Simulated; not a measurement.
# SiO2 (P3_221):H_i (−1), local modes and isotope shifts

Which modes are local to H_i in SiO2 (P3_221), and how do they shift with mass?

Main program and level: unnamed code; plane-wave PAW DFT, PBE; finite-displacement force constants among the atoms nearest to a defect, the others at rest; PAW set soft_1.

### Step 1. Set-up

The cell holds 73 atoms: 24 Si, 48 O and 1 H. Cell: a = 10.042 Å, b = 10.042 Å, c = 11.019 Å, α = 90.0°, β = 90.0°, γ = 120.0°. It derives from SiO2 (space group P3_221). Nearest the centre at fractional (0.311, 0.528, 0.404): Si21 at 0.76 Å, H73 at 1.22 Å, O5 at 1.23 Å, O25 at 1.87 Å, O27 at 2.28 Å, O4 at 2.34 Å, Si11 at 2.78 Å, Si29 at 2.84 Å. The cell carries charge −1.

The cell's shortest repeat is 10.0 Å.

### Step 2. Vibrational modes, charge −1

Displacing only the atoms next to the defect is far cheaper than the whole cell and serves for modes that stay there; each atom costs up to six self-consistent solves.

The 5 atoms nearest to the defect's light atom are displaced in turn, the others stay at rest.

Contents of phon.qm1/input.yaml:

```yaml
crystal:
  lattice:
    - [10.04163817, 0.0, 0.0]
    - [-5.02081909, 8.69631375, 0.0]
    - [0.0, 0.0, 11.01854852]
  atoms:
    - { symbol: Si, position: [0.01337878079, 0.25895988908, 0.17716433357] }
    - { symbol: Si, position: [0.25960348702, 0.26544589624, 0.00146388908] }
[... 1 atom line left out ...]
    - { symbol: O, position: [0.09985600205, 0.38999184146, 0.27574883738] }
    - { symbol: O, position: [0.28519911366, 0.39915235312, 0.43084381641] }
    - { symbol: O, position: [0.12720309877, 0.21293644259, 0.10346893805] }
    - { symbol: O, position: [0.19294202586, 0.10637065037, 0.40153605851] }
[... 2 atom lines left out ...]
    - { symbol: Si, position: [-0.00172986958, 0.23325677699, 0.66504986306] }
    - { symbol: Si, position: [0.254132594, 0.24760727452, 0.49827765398] }
[... 1 atom line left out ...]
    - { symbol: O, position: [0.07713281092, 0.37028749507, 0.76572050841] }
[... 1 atom line left out ...]
    - { symbol: O, position: [0.12523301492, 0.19812400237, 0.60584374399] }
[... 1 atom line left out ...]
    - { symbol: O, position: [0.41428305419, 0.27610647128, 0.56087645227] }
[... 3 atom lines left out ...]
    - { symbol: Si, position: [0.27501701893, 0.53007278818, 0.3431556557] }
[... 1 atom line left out ...]
    - { symbol: O, position: [0.29939342018, 0.91711060748, 0.42900390915] }
    - { symbol: O, position: [0.12983677947, 0.69893400111, 0.1024614279] }
    - { symbol: O, position: [0.18346413277, 0.61473835994, 0.40995731042] }
    - { symbol: O, position: [0.42883375622, 0.80370160511, 0.04683114658] }
    - { symbol: O, position: [0.35518190646, 0.58209884742, 0.20170904862] }
[... 1 atom line left out ...]
    - { symbol: Si, position: [0.25674325607, 0.75907721262, 0.50184187318] }
    - { symbol: Si, position: [0.23543963289, 0.49879820156, 0.83024007749] }
[... 2 atom lines left out ...]
    - { symbol: O, position: [0.12759315248, 0.72207044594, 0.60660784054] }
[... 1 atom line left out ...]
    - { symbol: O, position: [0.4143122794, 0.80030221197, 0.57513174945] }
    - { symbol: O, position: [0.37081299517, 0.57730340404, 0.7291019742] }
[... 2 atom lines left out ...]
    - { symbol: Si, position: [0.73620054368, 0.00214176208, 0.32642998522] }
    - { symbol: O, position: [0.57616466573, 0.36894799565, 0.26947814924] }
[... 4 atom lines left out ...]
    - { symbol: O, position: [0.88115123311, 0.09557494828, 0.23632238566] }
[... 7 atom lines left out ...]
    - { symbol: O, position: [0.9157547203, 0.2829980914, 0.56177800893] }
[... 1 atom line left out ...]
    - { symbol: Si, position: [0.49785452291, 0.74105626724, 0.15397032089] }
[... 1 atom line left out ...]
    - { symbol: Si, position: [0.73584710122, 0.49396934329, 0.33427795668] }
    - { symbol: O, position: [0.58440446163, 0.88258223264, 0.25058784101] }
    - { symbol: O, position: [0.78325475617, 0.9146304035, 0.42775338458] }
    - { symbol: O, position: [0.62804463627, 0.70630906105, 0.09771924809] }
    - { symbol: O, position: [0.70732925002, 0.62378382244, 0.39660197103] }
[... 2 atom lines left out ...]
    - { symbol: Si, position: [0.49690232385, 0.73926097758, 0.66771407872] }
    - { symbol: Si, position: [0.75385617448, 0.75950300539, 0.49604404588] }
[... 3 atom lines left out ...]
    - { symbol: O, position: [0.62245833682, 0.7078996614, 0.60019388762] }
[... 3 atom lines left out ...]
    - { symbol: H, position: [0.4296303584, 0.65131741707, 0.39588063913] }
  host:
    repeats: [2, 2, 2]
    atoms:
      - { symbol: Si, position: [0.0, 0.47647467, 0.33333333] }
      - { symbol: Si, position: [0.52352533, 0.52352533, 0.0] }
      # ... 7 more atoms of the perfect host
total_charge: -1
basis:
  ecutwfc: 420
  xc_grid: 2
hamiltonian:
  xc: pbe
  pseudopotentials: { kind: paw, paw: { folder: soft_1 } }
kpoints:
  mp_grid: { grid: [1, 1, 1] }
scf:
  occupations: { method: fermi_dirac, width: 0.01 }
  max_iter: 60
output: {}
checkpoint:
  read: "../qm1.relax_smeared.run"
  write: "../phon.qm1.run"
  compress: false
  write_wavefunctions: false
  write_every: 100000
phonons:
  supercell: [1, 1, 1]
  displaced_sites: [4, 20, 24, 26, 72]
```

Launch:

```console
$ dft run input.yaml --threads 4 --pin off --max-ram 7536MiB --backend cpu --events-out ev --progress --plain --runs-dir out
```

Numbers of over 12 decimals in the logs are rounded to 6 here.

Log:

```text
[... repeated set-up lines and file paths are left out, and long positions are rounded to six places ...]
Engine: dft, aarch64-unknown-linux-gnu
Pseudopotentials: kind: paw
Pseudopotential: Si, paw, valence charge 4, recommended cutoff 420 eV (normal), soft_1/Si.paw
Pseudopotential: O, paw, valence charge 6, recommended cutoff 420 eV (normal), soft_1/O.paw
Pseudopotential: H, paw, valence charge 1, recommended cutoff 420 eV (normal), soft_1/H.paw
Functional definition: PBE
  parameter kappa = 0.804
  parameter beta = 0.066725
  exchange = pbe_x(kappa = kappa, mu = beta*pi^2/3)
  correlation = pbe_c(beta = beta)
Crystal: 73 atoms, lattice volume = 962.197 Å³
Basis set: ecut = 420 eV, 18793 PW (Γ), exchange–correlation on 144×144×150 points (8 copies of the dense FFT grid, shifted against one another)
Bands: 266, of which v1, the nominal top of the filled ones, is band 193 counted from 1 (192 counted from 0)
Symmetry: 1 space group operations
k-points: 1
Non-local potential: Si, projectors of the file, l = 0: 2, l = 1: 2, l = 2: 1
Non-local potential: O, projectors of the file, l = 0: 2, l = 1: 2, l = 2: 1
Non-local potential: H, projectors of the file, l = 0: 2, l = 1: 1
PAW form: soft (Blöchl's): semilocal exchange-correlation on the pseudo side does not see the compensation charge
PAW one-centre angular grid: Si, 110 points (default); XC on 64 Gauss nodes
PAW one-centre angular grid: O, 110 points (default); XC on 64 Gauss nodes
PAW one-centre angular grid: H, 110 points (default); XC on 64 Gauss nodes
Initial density: read from a saved state, or passed on in memory by an earlier SCF of this step, an earlier step, the calling program or the single point that the run made first
Stability of the state it starts from, as read at its close in the unpolarized treatment: not read negative (Ritz values of 1 − χ₀K, real part plus size of imaginary part, from 1.0 to 1.3, by its mixing steps under no symmetry)
Initial wavefunctions: those read from a saved state, or passed on in memory by an earlier step or the calling program
Functional: x = pbe(κ = 0.804, μ = 0.219515), c = pbe(β = 0.066725)
iter 1 solved again at ethr=9.73e-12 eV; its pass at ethr=3.10e-3 eV (dr2=3.75e-8 eV) is discarded
SCF iter   1: F=—  HF=-42586.513283 eV  |F-HF|=—  |Δ(HF+E_count)|=         —  Δρ=2.20e-6  dr2=3.75e-8  ethr=9.73e-12  ⟨swp⟩=3.0  Hψ=740  notcnv=0
preconditioner: auto → Resta (q_TF=auto, 2.343 Å⁻¹)  ε∞=3.0  [insulator: Δε(μ)=3.714 eV  Ē_g=16.586 eV  σ=0.010 eV  W_gap=1.00  n_scr=212 (ndim 8)  ℏωp=23.5 eV  f_vac=0.140  D(μ)=0.00/eV (n_scr^D=0)  ε∞_Penn≈3.0]
SCF iter   2: F=—  HF=-42586.513283 eV  |F-HF|=—  |Δ(HF+E_count)|=   3.07e-9  Δρ=7.95e-7  dr2=6.78e-9  ethr=9.71e-12  ⟨swp⟩=2.0  Hψ=414  notcnv=0
SCF iter   3: F=—  HF=-42586.513283 eV  |F-HF|=—  |Δ(HF+E_count)|=   4.51e-9  Δρ=4.48e-7  dr2=2.69e-9  ethr=1.76e-12  ⟨swp⟩=2.0  Hψ=366  notcnv=0
SCF iter   4: F=—  HF=-42586.513283 eV  |F-HF|=—  |Δ(HF+E_count)|=   3.58e-9  Δρ=1.23e-7  dr2=1.12e-10  ethr=1.00e-12  ⟨swp⟩=2.0  Hψ=366  notcnv=0
SCF iter   5: F=-42586.513283 eV  HF=-42586.513283 eV  |F-HF|=7.28e-12  |Δ(HF+E_count)|=  1.46e-11  Δρ=4.78e-8  dr2=1.43e-11  ethr=1.00e-12  ⟨swp⟩=5.0  Hψ=942  notcnv=0
SCF 1 converged in 5 iterations: F = -42586.513283 eV  dr2 = 1.43e-11
[...]
SCF 2 converged in 9 iterations: F = -42586.513221 eV  dr2 = 1.97e-12
[...]
SCF 3 converged in 6 iterations: F = -42586.513231 eV  dr2 = 2.65e-12
[...]
SCF 4 converged in 9 iterations: F = -42586.513198 eV  dr2 = 2.44e-12
[...]
SCF 5 converged in 6 iterations: F = -42586.513196 eV  dr2 = 2.12e-12
[...]
SCF 6 converged in 8 iterations: F = -42586.513224 eV  dr2 = 4.69e-12
[...]
SCF 7 converged in 6 iterations: F = -42586.513217 eV  dr2 = 2.26e-12
[...]
SCF 8 converged in 9 iterations: F = -42586.513170 eV  dr2 = 1.56e-12
[...]
SCF 9 converged in 6 iterations: F = -42586.513197 eV  dr2 = 4.42e-12
[...]
SCF 10 converged in 9 iterations: F = -42586.513169 eV  dr2 = 1.53e-12
[...]
SCF 11 converged in 6 iterations: F = -42586.513183 eV  dr2 = 5.15e-12
[...]
SCF 12 converged in 9 iterations: F = -42586.513170 eV  dr2 = 2.29e-12
[...]
SCF 13 converged in 6 iterations: F = -42586.513174 eV  dr2 = 5.55e-12
[...]
SCF 14 converged in 8 iterations: F = -42586.513249 eV  dr2 = 4.54e-12
[...]
SCF 27 converged in 6 iterations: F = -42586.513248 eV  dr2 = 2.41e-12
[...]
SCF 28 converged in 8 iterations: F = -42586.513261 eV  dr2 = 2.49e-12
[...]
SCF 29 converged in 6 iterations: F = -42586.513250 eV  dr2 = 2.60e-12
[...]
SCF 30 converged in 8 iterations: F = -42586.513259 eV  dr2 = 4.55e-12
[...]
SCF 31 converged in 6 iterations: F = -42586.513269 eV  dr2 = 2.77e-12
SCF converged after 5 iterations
Free energy (F): -42586.513283 eV
Harris-Foulkes:  -42586.513283 eV  (|F-HF|=7.28e-12)
Internal energy: -42586.513283 eV  (E = F + TS)
E sigma→0 (E₀):  -42586.513283 eV
Fermi energy:    5.878529 eV
--- Per-component energies (eV) ---
  E_band       = -1817.089189
  E_kinetic    = 9336.122713
  E_local      = -24242.135212  (includes V_loc(G=0)·N_el)
  E_nonlocal   = 3036.150632
  E_hartree    = 8915.663973
  E_xc         = -4834.660228
  E_vxc        = -5588.901777  (∫ρ·V_xc dr)
  E_paw        = -20144.559044  (= ΣΔE_a)
  E_vpaw       = -2189.692348  (= ΣTr[D̂ρ^β])
  E_aug_tail   = 0.038914  (compensation charges beyond the density's cutoff)
  E_ewald      = -14653.135030
  E_smearing   = -0.000000  (= −TS)
  E_closure    = -0.000000  (closes the sum)
  E_deformation_potential = -11.224877  (in the stress; not in F)
  Σ components = -42586.513283   (vs F -42586.513283, Δ=0.00e0)
--- Forces (eV/Å), atoms counted from 1 ---
  atom   1  Si     0.00072474    -0.00041912     0.00068831
  atom   2  Si    -0.00018639    -0.00001731     0.00059152
  [... 1 atom left out ...]
  atom   4  O     -0.00173516    -0.00120842    -0.00233960
  atom   5  O      0.00173545    -0.00168243     0.00143378
  [... 5 atoms left out ...]
  atom  11  Si     0.00042486     0.00277847     0.00012218
  [... 9 atoms left out ...]
  atom  21  Si    -0.00550087    -0.00295660    -0.00092315
  [... 3 atoms left out ...]
  atom  25  O     -0.00198592     0.00058857     0.00126320
  [... 1 atom left out ...]
  atom  27  O      0.00051135    -0.00117525     0.00371957
  [... 1 atom left out ...]
  atom  29  Si     0.00033620    -0.00001895    -0.00041799
  [... 5 atoms left out ...]
  atom  35  O      0.00070795    -0.00113955    -0.00087783
  [... 19 atoms left out ...]
  atom  55  Si     0.00097250     0.00272511     0.00088370
  [... 17 atoms left out ...]
  atom  73  H      0.00474815     0.00222177    -0.00200730
  max |Σ_I F_I| component: 1.81e-6 eV/Å
--- Band table (eV) ---
  k-point 0: bands = ["-17.3118", "-16.9266", "-16.9035", "-16.8977", [... 258 left out ...] "13.6164", "13.6271", "13.7125", "13.7145"]
--- Phonons: 30 displaced members + reference (amplitude 0.0025 Å, Σ member SCF iterations 217) ---
  symmetry images taken by strict's conditions (phonons.symmetry_images: auto; settled by no image being taken that strict refuses)
  force constants formed among 5 of 73 sites (O 4, Si 20, O 24, O 26, H 72); the other 68 at rest. The modes move the named sites alone.
  the frequencies, the zero-point energy and the sums are of the block with the acoustic sum rule laid on its rows. Row sums over every site: 2.4e-4 eV/Å² at the most
  transpose residual: 2.5e-4 eV/Å²
  largest component of a force at the reference: 5.5e-3 eV/Å on a named site, 2.8e-3 eV/Å on a site at rest
  frequencies among the named sites at Γ of the cell (cm⁻¹): 203.03 217.00 249.67 275.13 303.99 327.83 486.82 609.28 639.70 904.80 908.64 990.88 1086.18 1159.30 1948.08
  unstable modes among the named sites: 0
  frequencies as built, with no sum rule (cm⁻¹): 203.03 217.00 249.67 275.13 303.99 327.83 486.82 609.28 639.70 904.80 908.64 990.88 1086.18 1159.31 1948.07
  zero-point energy: 0.639160 eV/cell   skipped modes (ω ≤ 0): 0
  not written: the harmonic force-constant file, the file of eigenvectors (these modes' are written with the force constants), the density of states and the dispersion, which are of every site
```

Run time: 2.9 min. Hardware: 4 threads of Arm Neoverse V1, shared host; peak memory 1.1 GiB.

Reading the cycles: dr2 is the Hartree energy of the density residual (eV), the measure of convergence; HF is the Harris–Foulkes estimate of the energy, which meets the free energy F at convergence.

Frequencies (cm⁻¹): 203, 217, 250, 275, 304, 328, 487, 609, 640, 905, 909, 991, 1086, 1159, 1948.

The highest modes, neighbours within 0.3 cm⁻¹ together, with the atoms that hold the largest share of the mass-weighted motion:

| mode (cm⁻¹) | modes | mostly on | share |
| --- | --- | --- | --- |
| 1948 | 1 | H73 | 0.97 |
| 1159 | 1 | H73 | 0.85 |
| 1086 | 1 | H73 | 0.52 |
| 991 | 1 | H73 | 0.50 |
| 909 | 1 | 2 O atoms | 0.84 |
| 905 | 1 | 2 O atoms | 0.95 |
| 640 | 1 | Si21 and 2 O | 0.99 |
| 609 | 1 | Si21 and 3 O | 1.00 |
| 487 | 1 | Si21 | 0.83 |
| 328 | 1 | 2 O atoms | 0.56 |
| 304 | 1 | 3 O atoms | 0.94 |
| 275 | 1 | 2 O atoms | 0.90 |

Displacements in the mode at 1948 cm⁻¹, the longest set to 1:

| atom | x | y | z |
| --- | --- | --- | --- |
| H73 | -0.60 | -0.70 | -0.39 |
| Si21 | 0.02 | 0.02 | 0.01 |

The same force constants with one atom's mass changed (harmonic; one of equivalent atoms and modes; a selection: the three modes with most weight on each atom were tried, and rows pass where the shift fits the atom's share). 0.113 u is the muon, whose zero-point motion makes the harmonic value poor.

| atom | mass (u) | new mass (u) | mode (cm⁻¹) | with the new mass (cm⁻¹) | old over new |
| --- | --- | --- | --- | --- | --- |
| H73 | 1.008 | 0.113 | 1948 | 5743 | 0.339 |
| H73 | 1.008 | 2.014 | 1948 | 1398 | 1.393 |
| H73 | 1.008 | 3.016 | 1948 | 1165 | 1.672 |
| H73 | 1.008 | 3.016 | 1159 | 698 | 1.662 |
| O5 | 15.999 | 17.999 | 1086 | 1063 | 1.021 |
| O5 | 15.999 | 17.999 | 304 | 292 | 1.040 |
| O5 | 15.999 | 17.999 | 203 | 196 | 1.037 |
| Si21 | 28.085 | 29.974 | 640 | 630 | 1.016 |
| Si21 | 28.085 | 29.974 | 609 | 600 | 1.015 |
| Si21 | 28.085 | 29.974 | 487 | 474 | 1.027 |

### Step 3. Results

| Property | Result |
| --- | --- |
| atoms displaced | 5 |
| highest modes | 1948, 1159, 1086, 991 cm⁻¹ |
| highest mode lies on | H73, share 0.97 |

**Reading.** The highest mode among the displaced atoms lies at 1948 cm⁻¹, with a share of 0.97 on H73. More than 3 % above the host's highest zone-centre mode (1201 cm⁻¹, from a linear-response run of the host's unit cell, which may be at another functional or a lower cutoff, so it is good to some per cent) lie 1948 cm⁻¹ (H73). A mode above the host's spectrum can't spread into the crystal, and holding atoms can only lower the highest mode, so that one is local unless the host has higher modes off the zone centre. In the relaxed cell the nearest neighbours of H73 are Si21 at 1.53 Å, O5 at 2.23 Å and O27 at 2.26 Å. Whether the electrons beyond those of H⁺ bind to the hydrogen or fill the cell's lowest conduction state wasn't tested here; in the second case these are the modes of H⁺ beside free electrons. Deuterium moves the 1948 cm⁻¹ mode to 1398 cm⁻¹, a ratio of 1.393 against √2 = 1.414 for a hydrogen on a fixed wall. These values are harmonic: anharmonicity lowers a free stretch of hydrogen by some per cent, and for hydrogen in a short hydrogen bond or a bridge it is much larger. Limits: harmonic modes at zero temperature, the far atoms held, one cell of 73 atoms sampled at the zone centre, and PBE's own bond lengths, which move frequencies by a few per cent.

[Logs are printed without paths, hosts, clocks, repeated set-up lines and the standing remarks that a program may print on its own settings, such as how far it seeks lower states.]

[Hosts, paths, dates, database ids (printed as entryN), source tags and the programs' standing remarks are cut or masked in the printed files.]

[For some hosts the program warned that the k-mesh of the response run may be too coarse for force constants and the static dielectric constant; such warnings are not shown here.]
